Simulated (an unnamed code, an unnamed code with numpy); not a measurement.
# Ta2O5: deformation potentials from strained cells

Wanted: volume and shear deformation potentials of Ta2O5, with elastic constants from the same runs. The cell was relaxed beforehand at this level; its volume lies 0.6 % under that of the starting entry.

Method: DFT PBEsol, scalar-relativistic, plane waves, PAW; PAW set soft_1, in the unnamed code.

Report form: the programs' logs are mostly left out.

## (1) The starting structure

Symmetry: Cmmm, No. 65, orthorhombic system. The conventional cell has a = 3.839 Å, b = 13.002 Å, c = 3.859 Å, α = 90.00°, β = 90.00°, γ = 90.00°. Nearest to Ta lie 6 O at 1.90 to 2.19 Å. O has 2 Ta at 1.93 Å nearest. O has 3 Ta at 1.99 to 2.19 Å nearest. O has 2 Ta at 1.90 Å nearest. Farther neighbours and most contacts between anions are not listed. That group holds within 0.01 Å; judged at 0.001 Å it is P2/m (No. 10).

## (2) Tight relaxation

The runs that follow take small differences, which need a base closer to rest than an ordinary relaxation gives.

Contents of input.yaml:

```yaml
crystal:
  lattice:
    - [3.8393234551, 0.0, -0.0290393783]
    - [0.0, 3.8586998745, 0.0]
    - [-1.8673111879, 0.0, 6.5153369566]
  atoms:
    - { symbol: Ta, position: [0.6462168333, 0.0, 0.7922599059] }
    - { symbol: Ta, position: [0.3537831667, 0.0, 0.2077400941] }
    - { symbol: O, position: [0.6501029862, 0.5, 0.7993284918] }
    - { symbol: O, position: [0.3498970138, 0.5, 0.2006715082] }
    - { symbol: O, position: [0.1852484479, 0.0, 0.8702278327] }
    - { symbol: O, position: [0.8147515521, 0.0, 0.1297721673] }
    - { symbol: O, position: [0.5, 0.0, 0.5] }
kpoints:
  mp_grid: { grid: [6, 6, 4] }
hamiltonian:
  xc: pbesol
  pseudopotentials: { kind: paw, paw: { folder: soft_1 }, xc_functional: pbe }
scf:
  occupations: { method: fixed }
output:
  forces: true
  stress: true
  eigenvalues: true
  write_density: true
  write_potential: true
  elf: true
  volumetric_format: npy
basis:
  ecutwfc: 600.0
relax:
  adjacent_minimum: "off"
  f_tol: 0.001
  max_steps: 60
  cell: { stress_tol: 0.01 }
```

Command:

```bash
$ dft run input.yaml --threads 8 --pin off --max-ram 16384MiB --backend cpu --events-out ev --progress --plain --runs-dir out
```

Elapsed: 6.4 s, on 8 threads of Arm Neoverse V1, shared host; peak memory 0.73 GiB; 48 s of CPU time.

Little changed from the start: no atom moved by 0.005 Å and no cell edge by 0.1 %.

This step gave:

```yaml
free_energy: -22426.4925 eV
pressure: -2.65e-4 GPa
energy_per_atom: -3203.7846 eV
volume_per_atom: 13.76 Å³/atom
vbm_k: -0.5, -0.5, -0.5
cbm_k: 0, 0, -0.5
gap_on_the_ground_state_mesh: 2.172 eV
direct_gap_on_the_ground_state_mesh: 2.801 eV
```

## (3) Effective masses

The curvature is taken from levels at small steps around each extremum, in 13 directions and at two step lengths.

input.yaml, the sections that differ from step 2:

```yaml
scf:
  occupations: { method: gaussian, width: 0.01 }
  n_extra_bands: 13
output:
  eigenvalues: true
  eigenstates:
    kpoints:
      - [0.0, 0.0, -0.5]
      - [0.004888378, 0.0, -0.502377534]
      - [0.0, 0.004913049, -0.5]
      - [-3.6974e-05, 0.0, -0.491704415]
      - [0.003456606, 0.00347405, -0.501681171]
      - [0.003456606, -0.00347405, -0.501681171]
      - [0.003430461, 0.0, -0.495815307]
      - [0.00348275, 0.0, -0.507547035]
      [... 204 more points cut here ...]
checkpoint:
  read: start.run
  write: ck
  compress: false
  write_wavefunctions: false
  write_every: 100000
# crystal, kpoints, hamiltonian, basis: as in step 2
# relax: removed
```

The job ended after 7.9 s (8 threads; peak memory 0.97 GiB).

This step gave:

* gap: 2.172 eV
* least direct gap at the extrema: 2.928 eV

Principal masses from central differences at 0.008 and 0.03 1/Å; none where several bands meet, where no mass tensor could be fitted or where the gap at the point is too small for a parabola. Band extrema:

| band | point | k1 | k2 | k3 | valleys in the zone | degeneracy | E - E_VBM (eV) | direct gap there (eV) | m1 (m_e) | m2 (m_e) | m3 (m_e) | DOS mass of one valley (m_e) | conductivity mass (m_e) | non-parabolicity (1/eV) |
| --- | --- | --- | --- | --- | --- | --- | --- | --- | --- | --- | --- | --- | --- | --- |
| conduction | B | 0 | 0 | -0.5 | 1 | 1 | 2.172 | 2.928 | 0.228 | 0.322 | 10.7 | 0.923 | 0.395 | - |
| conduction | (0.23,0,0.38) | 0.2322 | 0 | 0.3838 | 2 | 1 | 2.317 | 3.099 | 0.247 | 1.44 | 1.87 | 0.872 | 0.568 | - |
| valence | E | -0.5 | -0.5 | -0.5 | 1 | 1 | 0 | 3.251 | 1.25 | 1.83 | 18.7 | 3.5 | 2.14 | - |
| valence | C | -0.5 | -0.5 | 0 | 1 | 1 | -9.00e-4 | 3.253 | 1.25 | 1.84 | 19.9 | 3.58 | 2.15 | - |

The refined gap is 2.172 eV, within a few meV of the value on the ground-state mesh. Spin–orbit coupling is left out, and with these heavy atoms it can move the edges and change the masses.

## (4) Strained cell: uniform, +0.5 %

Uniform scaling of the cell gives the volume potentials and the stiffness against it.

The cell differs from the one that the last finished run ended in (a 3.839 → 3.859 Å, b 3.859 → 3.878 Å, c 6.778 → 6.812 Å).

Contents of input.yaml:

```yaml
crystal:
  lattice:
    - [3.8585200724, 0.0, -0.0291845752]
    - [0.0, 3.8779933739, 0.0]
    - [-1.8766477438, 0.0, 6.5479136414]
  atoms:
    - { symbol: Ta, position: [0.6462168333, 0.0, 0.7922599059] }
    - { symbol: Ta, position: [0.3537831667, 0.0, 0.2077400941] }
    - { symbol: O, position: [0.6501029862, 0.5, 0.7993284918] }
    - { symbol: O, position: [0.3498970138, 0.5, 0.2006715082] }
    - { symbol: O, position: [0.1852484479, 0.0, 0.8702278327] }
    - { symbol: O, position: [0.8147515521, 0.0, 0.1297721673] }
    - { symbol: O, position: [0.5, 0.0, 0.5] }
kpoints:
  mp_grid: { grid: [6, 6, 4] }
hamiltonian:
  xc: pbesol
  pseudopotentials: { kind: paw, paw: { folder: soft_1 }, xc_functional: pbe }
scf:
  occupations: { method: gaussian, width: 0.01 }
  n_extra_bands: 8
output:
  forces: true
  stress: true
  eigenvalues: true
  eigenstates:
    kpoints: [[0.0, 0.0, 0.5], [-0.23216518, 0.0, -0.383786392], [0.5, 0.5, 0.5]]
  write_potential: true
  volumetric_format: npy
basis:
  ecutwfc: 600.0
relax:
  adjacent_minimum: "off"
  f_tol: 0.002
  max_steps: 30
```

Wall time 12 s (8 threads); peak memory 0.74 GiB; 92 s of CPU time.

Step by step:

| step | energy less that of the first step (eV) | largest force component (eV/Å) |
| --- | --- | --- |
| 1 | 0.0000 | 0.0304 |
| 2 | -0.0001 | 0.0103 |
| 3 | -0.0002 | 0.0055 |
| 4 | -0.0002 | 0.0030 |
| 5 | -0.0002 | 0.0012 |

Forces are held to the 4 operations that the run works with; a distortion that breaks them can't arise in this run.

Final coordinates:

```xyz
7
Lattice="3.8585 0.0000 -0.0292 0.0000 3.8780 0.0000 -1.8766 0.0000 6.5479" Properties=species:S:1:pos:R:3 pbc="T T T"
Ta    1.0066    0.0000    5.1678
Ta    0.9752    0.0000    1.3509
O     1.0080    1.9390    5.2084
O     0.9739    1.9390    1.3103
O    -0.9183    0.0000    5.6948
O     2.9002    0.0000    0.8240
O     0.9909    0.0000    3.2594
```

From the run's Fermi level; bands 1 to 28 are filled. Levels at the listed points:

| k1 | k2 | k3 | band 26 (eV) | band 27 (eV) | band 28 (eV) | band 29 (eV) | band 30 (eV) | band 31 (eV) |
| --- | --- | --- | --- | --- | --- | --- | --- | --- |
| 0 | 0 | 0.5 | -1.932 | -1.869 | -1.838 | 1.071 | 1.563 | 1.66 |
| -0.2322 | 0 | -0.3838 | -2.058 | -1.928 | -1.835 | 1.207 | 2.235 | 2.236 |
| 0.5 | 0.5 | 0.5 | -1.695 | -1.185 | -1.071 | 2.104 | 3.876 | 4.453 |

The pressure is -3.37 GPa.

## (5) Strained cell: uniform, -0.5 %

The opposite sign, so that central differences cancel the even orders.

The cell differs from the one that the last finished run ended in (a 3.859 → 3.820 Å, b 3.878 → 3.839 Å, c 6.812 → 6.744 Å).

input.yaml, as its differences from that of step 4:

```diff
@@ -2,5 +2,5 @@
   lattice:
-    - [3.8585200724, 0.0, -0.0291845752]
-    - [0.0, 3.8779933739, 0.0]
-    - [-1.8766477438, 0.0, 6.5479136414]
+    - [3.8201268378, 0.0, -0.0288941814]
+    - [0.0, 3.8394063751, 0.0]
+    - [-1.857974632, 0.0, 6.4827602718]
   atoms:
```

The job ended after 14 s (8 threads; peak memory 0.73 GiB).

Relaxation path:

| step | energy less that of the first step (eV) | largest force component (eV/Å) |
| --- | --- | --- |
| 1 | 0.0000 | 0.0302 |
| 2 | -0.0001 | 0.0133 |
| 3 | -0.0002 | 0.0098 |
| 4 | -0.0002 | 0.0040 |
| 5 | -0.0002 | 0.0022 |
| 6 | -0.0002 | 0.0000 |

Forces are held to the 4 operations that the run works with; a distortion that breaks them can't arise in this run.

Final coordinates:

```cif
data_structure
_symmetry_space_group_name_H-M 'P 1'
_symmetry_Int_Tables_number 1
_cell_length_a 3.8202
_cell_length_b 3.8394
_cell_length_c 6.7438
_cell_angle_alpha 90.000
_cell_angle_beta 106.426
_cell_angle_gamma 90.000
_cell_volume 94.88
loop_
_atom_site_label
_atom_site_type_symbol
_atom_site_fract_x
_atom_site_fract_y
_atom_site_fract_z
_atom_site_occupancy
Ta1 Ta 0.64629 0.00000 0.79241 1
Ta2 Ta 0.35371 0.00000 0.20759 1
O3 O 0.65075 0.50000 0.80060 1
O4 O 0.34925 0.50000 0.19940 1
O5 O 0.18507 0.00000 0.86987 1
O6 O 0.81493 0.00000 0.13013 1
O7 O 0.50000 0.00000 0.50000 1
```

From the run's Fermi level; bands 1 to 28 are filled. Levels at the listed points:

| k1 | k2 | k3 | band 26 (eV) | band 27 (eV) | band 28 (eV) | band 29 (eV) | band 30 (eV) | band 31 (eV) |
| --- | --- | --- | --- | --- | --- | --- | --- | --- |
| 0 | 0 | 0.5 | -1.999 | -1.892 | -1.808 | 1.101 | 1.627 | 1.702 |
| -0.2322 | 0 | -0.3838 | -2.008 | -1.993 | -1.9 | 1.258 | 2.326 | 2.343 |
| 0.5 | 0.5 | 0.5 | -1.764 | -1.208 | -1.101 | 2.228 | 4.067 | 4.626 |

The pressure is 3.60 GPa.

## (6) Strained cell: along x, +0.5 %

A stretch along x gives the potentials and stresses for that axis.

The cell differs from the one that the last finished run ended in (a 3.820 → 3.859 Å, b 3.839 → 3.859 Å, c 6.744 → 6.780 Å).

input.yaml, as its differences from that of step 5:

```diff
@@ -2,5 +2,5 @@
   lattice:
-    - [3.8201268378, 0.0, -0.0288941814]
-    - [0.0, 3.8394063751, 0.0]
-    - [-1.857974632, 0.0, 6.4827602718]
+    - [3.8585200724, 0.0, -0.0290393783]
+    - [0.0, 3.8586998745, 0.0]
+    - [-1.8766477438, 0.0, 6.5153369566]
   atoms:
```

Run time: 10 s. Hardware: 8 threads; peak memory 0.73 GiB.

No atom moved by 0.005 Å in the relaxation.

From the run's Fermi level; bands 1 to 28 are filled. Levels at the listed points:

| k1 | k2 | k3 | band 26 (eV) | band 27 (eV) | band 28 (eV) | band 29 (eV) | band 30 (eV) | band 31 (eV) |
| --- | --- | --- | --- | --- | --- | --- | --- | --- |
| 0 | 0 | 0.5 | -1.972 | -1.862 | -1.834 | 1.077 | 1.59 | 1.672 |
| -0.2322 | 0 | -0.3838 | -2.03 | -1.959 | -1.863 | 1.238 | 2.256 | 2.27 |
| 0.5 | 0.5 | 0.5 | -1.724 | -1.188 | -1.077 | 2.173 | 3.95 | 4.538 |

## (7) Strained cell: along x, -0.5 %

The same strain reversed: the difference of the two runs gives the linear term.

The cell differs from the one that the last finished run ended in (a 3.859 → 3.820 Å; other edges change by under 0.2 %).

input.yaml, as its differences from that of step 6:

```diff
@@ -2,5 +2,5 @@
   lattice:
-    - [3.8585200724, 0.0, -0.0290393783]
+    - [3.8201268378, 0.0, -0.0290393783]
     - [0.0, 3.8586998745, 0.0]
-    - [-1.8766477438, 0.0, 6.5153369566]
+    - [-1.857974632, 0.0, 6.5153369566]
   atoms:
```

The job ended after 12 s (8 threads; peak memory 0.73 GiB).

No atom moved by 0.005 Å in the relaxation.

From the run's Fermi level; bands 1 to 28 are filled. Levels at the listed points:

| k1 | k2 | k3 | band 26 (eV) | band 27 (eV) | band 28 (eV) | band 29 (eV) | band 30 (eV) | band 31 (eV) |
| --- | --- | --- | --- | --- | --- | --- | --- | --- |
| 0 | 0 | 0.5 | -1.968 | -1.87 | -1.85 | 1.096 | 1.601 | 1.693 |
| -0.2322 | 0 | -0.3838 | -2.037 | -1.962 | -1.873 | 1.225 | 2.305 | 2.312 |
| 0.5 | 0.5 | 0.5 | -1.732 | -1.208 | -1.096 | 2.154 | 3.989 | 4.542 |

## (8) Strained cell: along y, +0.5 %

A stretch along y gives the potentials and stresses for that axis.

The cell differs from the one that the last finished run ended in (a 3.820 → 3.839 Å, b 3.859 → 3.878 Å; other edges change by under 0.2 %).

input.yaml, as its differences from that of step 7:

```diff
@@ -2,5 +2,5 @@
   lattice:
-    - [3.8201268378, 0.0, -0.0290393783]
-    - [0.0, 3.8586998745, 0.0]
-    - [-1.857974632, 0.0, 6.5153369566]
+    - [3.8393234551, 0.0, -0.0290393783]
+    - [0.0, 3.8779933739, 0.0]
+    - [-1.8673111879, 0.0, 6.5153369566]
   atoms:
```

It took 12 s on 8 threads; peak memory 0.73 GiB.

From the run's Fermi level; bands 1 to 28 are filled. Levels at the listed points:

| k1 | k2 | k3 | band 26 (eV) | band 27 (eV) | band 28 (eV) | band 29 (eV) | band 30 (eV) | band 31 (eV) |
| --- | --- | --- | --- | --- | --- | --- | --- | --- |
| 0 | 0 | 0.5 | -1.925 | -1.863 | -1.82 | 1.076 | 1.587 | 1.677 |
| -0.2322 | 0 | -0.3838 | -2.047 | -1.912 | -1.821 | 1.216 | 2.268 | 2.279 |
| 0.5 | 0.5 | 0.5 | -1.691 | -1.191 | -1.076 | 2.143 | 3.952 | 4.47 |

## (9) Strained cell: along y, -0.5 %

The cell differs from the one that the last finished run ended in (b 3.878 → 3.839 Å).

input.yaml, as its differences from that of step 8:

```diff
@@ -3,3 +3,3 @@
     - [3.8393234551, 0.0, -0.0290393783]
-    - [0.0, 3.8779933739, 0.0]
+    - [0.0, 3.8394063751, 0.0]
     - [-1.8673111879, 0.0, 6.5153369566]
```

Run time: 14 s. Hardware: 8 threads; peak memory 0.73 GiB; 1.7 min of CPU time.

From the run's Fermi level; bands 1 to 28 are filled. Levels at the listed points:

| k1 | k2 | k3 | band 26 (eV) | band 27 (eV) | band 28 (eV) | band 29 (eV) | band 30 (eV) | band 31 (eV) |
| --- | --- | --- | --- | --- | --- | --- | --- | --- |
| 0 | 0 | 0.5 | -2.005 | -1.909 | -1.814 | 1.095 | 1.603 | 1.685 |
| -0.2322 | 0 | -0.3838 | -2.019 | -2.009 | -1.914 | 1.249 | 2.293 | 2.299 |
| 0.5 | 0.5 | 0.5 | -1.769 | -1.201 | -1.095 | 2.188 | 3.989 | 4.607 |

## (10) Strained cell: along z, +0.5 %

A stretch along z gives the potentials and stresses for that axis.

The cell differs from the one that the last finished run ended in (b 3.839 → 3.859 Å, c 6.778 → 6.809 Å).

input.yaml, as its differences from that of step 9:

```diff
@@ -2,5 +2,5 @@
   lattice:
-    - [3.8393234551, 0.0, -0.0290393783]
-    - [0.0, 3.8394063751, 0.0]
-    - [-1.8673111879, 0.0, 6.5153369566]
+    - [3.8393234551, 0.0, -0.0291845752]
+    - [0.0, 3.8586998745, 0.0]
+    - [-1.8673111879, 0.0, 6.5479136414]
   atoms:
```

Run time: 12 s. Hardware: 8 threads; peak memory 0.74 GiB; 93 s of CPU time.

From the run's Fermi level; bands 1 to 28 are filled. Levels at the listed points:

| k1 | k2 | k3 | band 26 (eV) | band 27 (eV) | band 28 (eV) | band 29 (eV) | band 30 (eV) | band 31 (eV) |
| --- | --- | --- | --- | --- | --- | --- | --- | --- |
| 0 | 0 | 0.5 | -1.976 | -1.887 | -1.855 | 1.09 | 1.577 | 1.676 |
| -0.2322 | 0 | -0.3838 | -2.048 | -1.977 | -1.886 | 1.216 | 2.269 | 2.272 |
| 0.5 | 0.5 | 0.5 | -1.736 | -1.201 | -1.09 | 2.117 | 3.914 | 4.524 |

## (11) Strained cell: along z, -0.5 %

The cell differs from the one that the last finished run ended in (c 6.809 → 6.746 Å).

input.yaml, as its differences from that of step 10:

```diff
@@ -2,5 +2,5 @@
   lattice:
-    - [3.8393234551, 0.0, -0.0291845752]
+    - [3.8393234551, 0.0, -0.0288941814]
     - [0.0, 3.8586998745, 0.0]
-    - [-1.8673111879, 0.0, 6.5479136414]
+    - [-1.8673111879, 0.0, 6.4827602718]
   atoms:
```

Elapsed: 9.9 s, on 8 threads; peak memory 0.73 GiB.

From the run's Fermi level; bands 1 to 28 are filled. Levels at the listed points:

| k1 | k2 | k3 | band 26 (eV) | band 27 (eV) | band 28 (eV) | band 29 (eV) | band 30 (eV) | band 31 (eV) |
| --- | --- | --- | --- | --- | --- | --- | --- | --- |
| 0 | 0 | 0.5 | -1.964 | -1.844 | -1.827 | 1.082 | 1.614 | 1.687 |
| -0.2322 | 0 | -0.3838 | -2.019 | -1.943 | -1.849 | 1.247 | 2.289 | 2.313 |
| 0.5 | 0.5 | 0.5 | -1.719 | -1.193 | -1.082 | 2.215 | 4.029 | 4.556 |

## (12) Deformation potentials

Levels of different cells share no zero. Differences between bands need none; single edges are taken against the potential at the nuclei and a deep semicore band.

This step: DFT PBEsol, scalar-relativistic, plane waves, PAW; PAW set soft_1 (unnamed code with numpy post-processing).

Numbers from this step:

```
modulus for uniform scaling (Voigt)     : 232.3 GPa
conduction volume potential             : 3.507 eV, from the deepest semicore band
valence volume potential                : 5.533 eV, from the deepest semicore band
longitudinal constants                  : 377.5, 728.7, 393.9 GPa, along x, y and z of the run's Cartesian frame, ions relaxed
effective acoustic potentials           : 3.96, 5.68 eV, electrons and holes, as the scattering model takes them: the volume part, with a shear part where a uniaxial potential or b and d were obtained; below cubic symmetry the r.m.s. over the strain directions that were run, each counted once
volume deformation potential of the gap : -2.026 eV, dE_gap/dlnV
```

Central differences at +-0.005; hydro per unit volume strain; mean over a degenerate set; potential at the nuclei: smooth potential under a Gaussian of 0.2 Å, mean over atoms; neither reference gives absolute potentials. Deformation, by row:

| strain | band | point | kx (Å⁻¹) | ky (Å⁻¹) | kz (Å⁻¹) | dE/d(strain), from the electrostatic potential at the nuclei (eV) | the same from the deepest semicore band (eV) | lowest branch less the mean (eV) | highest branch less the mean (eV) |
| --- | --- | --- | --- | --- | --- | --- | --- | --- | --- |
| hydro | conduction | B | -0.004 | 0 | -0.483 | 0.204 | 3.507 | - | - |
| hydro | conduction | (0.23,0,0.38) | -0.384 | 0 | -0.48 | -0.477 | 2.826 | - | - |
| hydro | valence | E | -0.816 | -0.814 | 0.248 | 2.23 | 5.533 | - | - |
| xx | conduction | B | -0.004 | 0 | -0.483 | -2.098 | 1.258 | - | - |
| xx | conduction | (0.23,0,0.38) | -0.384 | 0 | -0.48 | 1.075 | 4.432 | - | - |
| xx | valence | E | -0.816 | -0.814 | 0.248 | 1.678 | 5.035 | - | - |
| yy | conduction | B | -0.004 | 0 | -0.483 | -0.244 | 3.464 | - | - |
| yy | conduction | (0.23,0,0.38) | -0.384 | 0 | -0.48 | -1.664 | 2.044 | - | - |
| yy | valence | E | -0.816 | -0.814 | 0.248 | 3.63 | 7.338 | - | - |
| zz | conduction | B | -0.004 | 0 | -0.483 | 2.922 | 5.785 | - | - |
| zz | conduction | (0.23,0,0.38) | -0.384 | 0 | -0.48 | -0.888 | 1.975 | - | - |
| zz | valence | E | -0.816 | -0.814 | 0.248 | 1.34 | 4.203 | - | - |

One per cent more volume, by uniform scaling, moves the gap of 2.17 eV by -20 meV.

## (13) Outcome

```
modulus for uniform scaling (Voigt)     : 232.3 GPa
conduction volume potential             : 3.507 eV, from the deepest semicore band
valence volume potential                : 5.533 eV, from the deepest semicore band
longitudinal constants                  : 377.5, 728.7, 393.9 GPa, along x, y and z of the run's Cartesian frame, ions relaxed
effective acoustic potentials           : 3.96, 5.68 eV, electrons and holes, as the scattering model takes them: the volume part, with a shear part where a uniaxial potential or b and d were obtained; below cubic symmetry the r.m.s. over the strain directions that were run, each counted once
volume deformation potential of the gap : -2.026 eV, dE_gap/dlnV
```

**Reading.** The gap changes by -2.03 eV per unit of uniform volume strain; no pressure coefficient is given, since the simple scheme used here fails for monoclinic and triclinic cells, for very soft cells and where levels near the edge can cross. Uniform shrinking of the cell opens the gap. Differences between bands need no reference. Shifts of a single edge depend on the reference, and neither one used here is absolute. Spin–orbit coupling is left out, which can shift and split bands of the heavier elements. A zone-centre mode is imaginary: this structure is unstable and would distort. The PAW files were made for PBE, whichever functional acts on the valence electrons. The relaxation ended in space group Cmmm.

[Launcher and loader lines and one remark on files are left out of these logs.]

[Logs are printed without paths, hosts, clocks, repeated set-up lines and the standing remarks that a program may print on its own settings, such as how far it seeks lower states.]

[Hosts, paths, dates, database ids (printed as entryN), source tags and the programs' standing remarks are cut or masked in the printed files.]
